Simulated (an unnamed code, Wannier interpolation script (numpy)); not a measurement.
# HfPd: cost and accuracy of the Hall conductivities, part 2 of 2

Aim: repeat the whole chain for HfPd with tighter settings, and see what each step buys.

unnamed code; PBE, plane waves, spinors with spin–orbit coupling; Wannier interpolation.

So far. Step 7 (Sums over the zone): The model follows the run's bands within 1.5 eV of the Fermi energy to 29 meV r.m.s. and 116 meV at worst, inside the 50 and 400 meV that were set as limits. Step 7 (Sums over the zone): On the meshes from coarse to fine the spin Hall component z:xy at 300 K reads 347, 335 and 340 (hbar/e) S/cm. The last step changes it by about 1 %, so at the Fermi energy the sum has settled for this model.

**8. SCF on spinors, the unnamed code**

Level of this step: PBE plane-wave DFT on spinors with spin-orbit coupling, PAW potentials (unnamed code).

The chain is run anew with the self-consistent mesh, the Wannier mesh and the top of the frozen window raised together, so their effects aren't told apart.

Input file input.yaml:

```yaml
crystal:
  lattice:
    - [3.30558441, 0.0, 0.0]
    - [0.0, 3.30558441, 0.0]
    - [0.0, 0.0, 3.30558441]
  atoms:
    - { symbol: Hf, position: [0.0, 0.0, 0.0] }
    - { symbol: Pd, position: [0.5, 0.5, 0.5] }
kpoints:
  mp_grid: { grid: [8, 8, 8] }
  band_path:
    path:
      - [0.0, 0.0, 0.0]
      - [0.0, 0.5, 0.0]
      - [0.5, 0.5, 0.0]
      - [0.0, 0.0, 0.0]
      - [0.5, 0.5, 0.5]
      - [0.0, 0.5, 0.0]
    npoints: 15
scf:
  occupations: { method: fermi_dirac, width: 0.05 }
  n_extra_bands: 24
  max_iter: 120
hamiltonian:
  xc: pbe
magnetization:
  noncollinear: true
  spin_orbit: true
output:
  write_bands: true
  eigenvalues: true
checkpoint:
  write: ck
```

On the command line:

```
dft run input.yaml --threads 4 --pin off --max-ram 9216MiB --backend cpu --events-out ev --progress --plain --runs-dir out
```

Numbers of over 12 decimals in the logs are rounded to 6 here.

The program printed:

```text
[...]
Crystal: 2 atoms, lattice volume = 36.120 Å³
Basis set: ecut = 420 eV, 739 PW (Γ)
Bands: 68, of which v1, the nominal top of the filled ones, is band 44 counted from 1 (43 counted from 0)
Symmetry: 48 space group operations + 48 with time reversal
[...]
k-points: 35 of 512
Projection manifold: j_resolved (fully-relativistic pseudo-atomic orbitals)
[...]
k-point 0: bands = [... 40 lower, 18.0502, 18.0502, 21.8891, 21.8891, 21.8891, 21.8891, 25.4777, 25.4777, ... 20 higher]
  k-point 1: bands = [... 40 lower, 18.0543, 18.0543, 21.6735, 21.6735, 21.9450, 21.9450, 24.4902, 24.4902, ... 20 higher]
  k-point 2: bands = [... 40 lower, 18.1121, 18.1121, 21.1198, 21.1198, 21.7833, 21.7833, 23.2203, 23.2203, ... 20 higher]
  k-point 34: bands = [... 40 lower, 18.9446, 18.9446, 19.0083, 19.0083, 19.0083, 19.0083, 25.9990, 25.9990, ... 20 higher]
[key lines of the parts left out:]
SCF converged after 10 iterations
Magnetization: |M| = 0.0000 μB,  M = (+0.0000, +0.0000, +0.0000) μB
Free energy (F): -22716.134188 eV
Fermi energy:    21.034091 eV
```

It took 7.8 s on 4 threads of Intel Xeon Platinum 8488C (Sapphire Rapids), shared host; peak memory 0.65 GiB; 29 s of CPU time.

Numbers from this step:

```yaml
fermi_energy: 21.03 eV
```

The run, held to time reversal, converged; its Fermi energy lies at 21.03 eV on this program's zero.

Against the run before, the free energy moves by -29 meV an atom.

**9. Overlaps and projections**

The Wannier step is made anew for this run.

Trial orbitals: Hf 6s, Hf 6p, Hf 5d, Pd 5s, Pd 5p and Pd 4d (36 spinor functions). The windows are counted from the Fermi energy of the run before: outer to 36.1 eV above it, frozen to 4.0 eV.

input.yaml, the sections that differ from step 8:

```yaml
kpoints:
  mp_grid: { grid: [8, 8, 8] }
checkpoint:
  read: ck
output:
  wannier:
    kmesh: [5, 5, 5]
    projections:
      - { species: Hf, l: s, shell: 6 }
      - { species: Hf, l: p, shell: 6 }
      - { species: Hf, l: d, shell: 5 }
      - { species: Pd, l: s, shell: 5 }
      - { species: Pd, l: p, shell: 5 }
      - { species: Pd, l: d, shell: 4 }
    seedname: w
    disentanglement:
      window: [12.97, 57.18]
      frozen_window: [12.97, 25.03]
      conv_tol: 1.0e-07
      mix: 1.0
    minimise: true
    conv_tol: 1.0e-05
    max_iter: 1500
    write_tb: true
# crystal, scf, hamiltonian, magnetization: as in step 8
```

The program printed:

```text
[...]
Crystal: 2 atoms, lattice volume = 36.120 Å³
Basis set: ecut = 420 eV, 739 PW (Γ)
Bands: 68, of which v1, the nominal top of the filled ones, is band 44 counted from 1 (43 counted from 0)
Symmetry: 48 space group operations + 48 with time reversal
[...]
k-points: 35 of 512
Projection manifold: j_resolved (fully-relativistic pseudo-atomic orbitals)
[...]
WARN: <dir> 2758 periodic images of 2602 elements of H(R) lie 4.88e-4 to 1.95e-3 Å beyond their element's nearest image, near the 9.77e-4 Å window within which an element is shared among its images; whether they share it moves the interpolated H(k) by 3.0e-2 eV (Frobenius norm, root mean square over the Brillouin zone); at the model's own mesh points H(k) does not change
[key lines of the parts left out:]
SCF converged after 2 iterations
Magnetization: |M| = 0.0000 μB,  M = (+0.0000, +0.0000, +0.0000) μB
Free energy (F): -22716.134188 eV
Fermi energy:    21.034090 eV
```

Elapsed: 23 s, on 4 threads; peak memory 1.2 GiB; 67 s of CPU time.

Numbers from this step:

| Item | Value |
| --- | --- |
| gauge-invariant spread | 33.95 Å² |
| total spread | 41.25 Å² |
| line searches of the spread | 33 |
| subspace iterations | 59 |
| mean miss of frozen states between mesh points | 0.002091 eV |

**10. Berry-phase sums**

The script again builds its own model from the overlaps and sums it.

Input file berry.in:

```
seed = w
model = projections
fermi_energy = 21.03409
temperature = 300
threads = 4
electrons = 14
meshes = 25 25 25  50 50 50  75 75 75
reduce_mesh = true
outer_window = 12.97 56.63
frozen_window = 12.97 25.03
subspace_iterations = 15
spread_steps = 150
start = atomic
l_leaves_out = 2 5  # p shells of the metals
broadening = 0.1
bands_file = bands.tsv
path = 0 0 0  0 0.5 0  0.5 0.5 0  0 0 0  0.5 0.5 0.5  0 0.5 0
check_window = 1.5
```

On the command line:

```
python berry.py berry.in
```

The program printed:

```text
Wannier interpolation of Berry-phase quantities

 bands 100, functions 36, k-points 125 (5 5 5), neighbours 6
 states in the outer window: 62 to 68; frozen: 16 to 22
 subspace: Omega_I = 34.1309 A^2 after 15 iterations; least singular value of the projections 4.18e-02; spread descent 62 steps; share on the trial orbitals 0.9898
 total spread 55.6327 A^2
   n      centre (A)                     spread (A^2)
   1   -0.0003   -0.0003    0.0000     1.8350
   2    0.0005    0.0003    0.0000     1.8350
   3    0.0000    0.0000    0.0000     2.5234
   4    0.0000    0.0000    0.0005     2.5234
   5    0.0005    0.0000    0.0000     2.5234
   6   -0.0007    0.0000    0.0000     2.5234
[...]
sums are averaged over 96 operations of the point group (48 with time reversal)
 Fermi level of the model for 14 electrons at 300 K: 21.1473 eV (+113 meV from the typed one)

 bands on the path within 1.5 eV of the Fermi level: miss against the run's own, r.m.s. 25.1 meV, largest 116 meV (784 levels)
 model ready after 25 s

 anomalous Hall conductivity at the Fermi level (S/cm)
   mesh            T = 0: yz          zx          xy    |  T: yz          zx          xy       seconds   points summed
   25   25   25          0.0         0.0         0.0  |         0.0         0.0         0.0      13.7     15625
   50   50   50          0.0         0.0         0.0  |         0.0         0.0         0.0       6.1      7000
   75   75   75          0.0         0.0         0.0  |         0.0         0.0         0.0      12.8     15000
 mesh 25 25 25: spin Hall z:xy x:yz y:zx     295.8     295.8     295.8; orbital    2849.0    2849.0    2849.0; Nernst   0.000   0.000   0.000
 mesh 50 50 50: spin Hall z:xy x:yz y:zx     313.8     313.8     313.8; orbital    2846.8    2846.8    2846.8; Nernst   0.000   0.000   0.000
 mesh 75 75 75: spin Hall z:xy x:yz y:zx     320.0     320.0     320.0; orbital    2837.5    2837.5    2837.5; Nernst   0.000   0.000   0.000
 largest part removed by the averaging on the shifted mesh 25 25 25 (noise of model and mesh): ahc 0, shc 17, ohc 40

 at the Fermi level, T = 300 K: states below 14.001, density of states 1.752 /eV a cell
[...]
plasma energies xx yy zz (eV):    6.291    6.291    6.291
[...]
spin Hall conductivity ((hbar/e) S/cm); rows current, columns field
   x         0.0        0.0        0.0
             0.0        0.0      320.0
             0.0     -320.0        0.0
   y         0.0        0.0     -320.0
             0.0        0.0        0.0
           320.0        0.0        0.0
   z         0.0      320.0        0.0
          -320.0        0.0        0.0
             0.0        0.0        0.0
 orbital (atom-centred) Hall conductivity ((hbar/e) S/cm); rows current, columns field
   x         0.0        0.0        0.0
             0.0        0.0     2837.5
             0.0    -2837.5        0.0
   y         0.0        0.0    -2837.5
             0.0        0.0        0.0
          2837.5        0.0        0.0
   z         0.0     2837.5        0.0
         -2837.5        0.0        0.0
             0.0        0.0        0.0
[...]
done after 58 s
```

Run time: 58 s. Hardware: 4 threads; peak memory 0.62 GiB; 2.9 min of CPU time.

Counting electrons on the dense mesh moves the Fermi energy by +113 meV from the typed one; the mesh and smearing of the self-consistent run and the miss of the model all enter. All sums of the script use the moved value.

The model follows the run's bands within 1.5 eV of the Fermi energy to 25 meV r.m.s. and 116 meV at worst, inside the 50 and 400 meV that were set as limits.

On the meshes from coarse to fine the spin Hall component z:xy at 300 K reads 296, 314 and 320 (hbar/e) S/cm. The last step changes it by about 2 %, so at the Fermi energy the sum has settled for this model.

**11. Side by side**

```csv
run,spin Hall conductivity ((hbar/e) S/cm),"miss along the path near the Fermi energy, r.m.s. (eV)",core-minutes
"420 eV, SCF 5×5×5, Wannier 4×4×4",337,0.0299,4.2
"420 eV, SCF 6×6×6, Wannier 4×4×4",340,0.0293,4.8
"420 eV, SCF 8×8×8, Wannier 5×5×5",320,0.0251,6.0
```

The runs together, line z:xy. Spin Hall conductivity, z:xy against shift of the Fermi energy, zero at the neutral filling; values in (hbar/e) S/cm:

```csv
shift of the Fermi energy (eV),"420 eV, SCF 5×5×5, Wannier 4×4×4","420 eV, SCF 6×6×6, Wannier 4×4×4","420 eV, SCF 8×8×8, Wannier 5×5×5"
-1.50,894,990,791
-1.40,980,862,936
-1.30,746,568,779
-1.20,502,428,539
-1.10,390,330,404
-1.00,319,280,324
-0.90,294,265,298
-0.80,289,275,294
-0.65,320,323,324
-0.55,357,363,355
-0.45,387,392,380
-0.35,400,403,395
-0.25,402,403,401
-0.15,394,395,389
-0.05,361,365,348
0.00,337,340,320
0.05,310,315,290
0.15,239,245,228
0.25,158,168,158
0.35,69.2,82.1,77.4
0.45,-44.6,-33.2,-21.5
0.55,-244,-249,-198
0.65,-454,-458,-411
0.80,-599,-589,-561
0.90,-633,-594,-589
1.00,-570,-520,-574
1.10,-457,-420,-500
1.20,-472,-460,-448
1.30,-565,-585,-540
1.40,-633,-676,-652
1.50,-727,-808,-784
```

**12. Results**

```json
{
  "spin Hall conductivity z:xy, 420 eV, SCF 5×5×5, Wannier 4×4×4": "337 (hbar/e) S/cm",
  "spin Hall conductivity z:xy, 420 eV, SCF 6×6×6, Wannier 4×4×4": "340 (hbar/e) S/cm",
  "spin Hall conductivity z:xy, 420 eV, SCF 8×8×8, Wannier 5×5×5": "320 (hbar/e) S/cm"
}
```

What this shows: From the first to the last of the runs compared the spin Hall conductivity goes from 337 to 320 (hbar/e) S/cm, at 1.4 times the cost; the last two runs agree within 7 %. The key l_leaves_out is set in some of the runs alone, so the orbital Hall values in their logs rest on different operators. Some of the Wannier steps also ran the program's own minimisation, which adds to their cost and isn't used in the sums. Only the intrinsic part is computed; wherever there are carriers, scattering adds side-jump and skew parts of either sign. The cell comes from a database of computed structures and need not be a phase that has been made.

[Logs and program files are shortened in this print: banners, set-up blocks, solver, clock and traceback lines can be left out without a mark of their own.]

[Logs are printed without paths, hosts, clocks, repeated set-up lines and the standing remarks that a program may print on its own settings, such as how far it seeks lower states.]

[Hosts, paths, dates, database ids (printed as entryN), source tags and the programs' standing remarks are cut or masked in the printed files.]

[Where a cell is said to come from a database of computed structures, the database is the Materials Project.]

[Lattice constants of own cells that a recipe calls measured were typed without a cited source.]
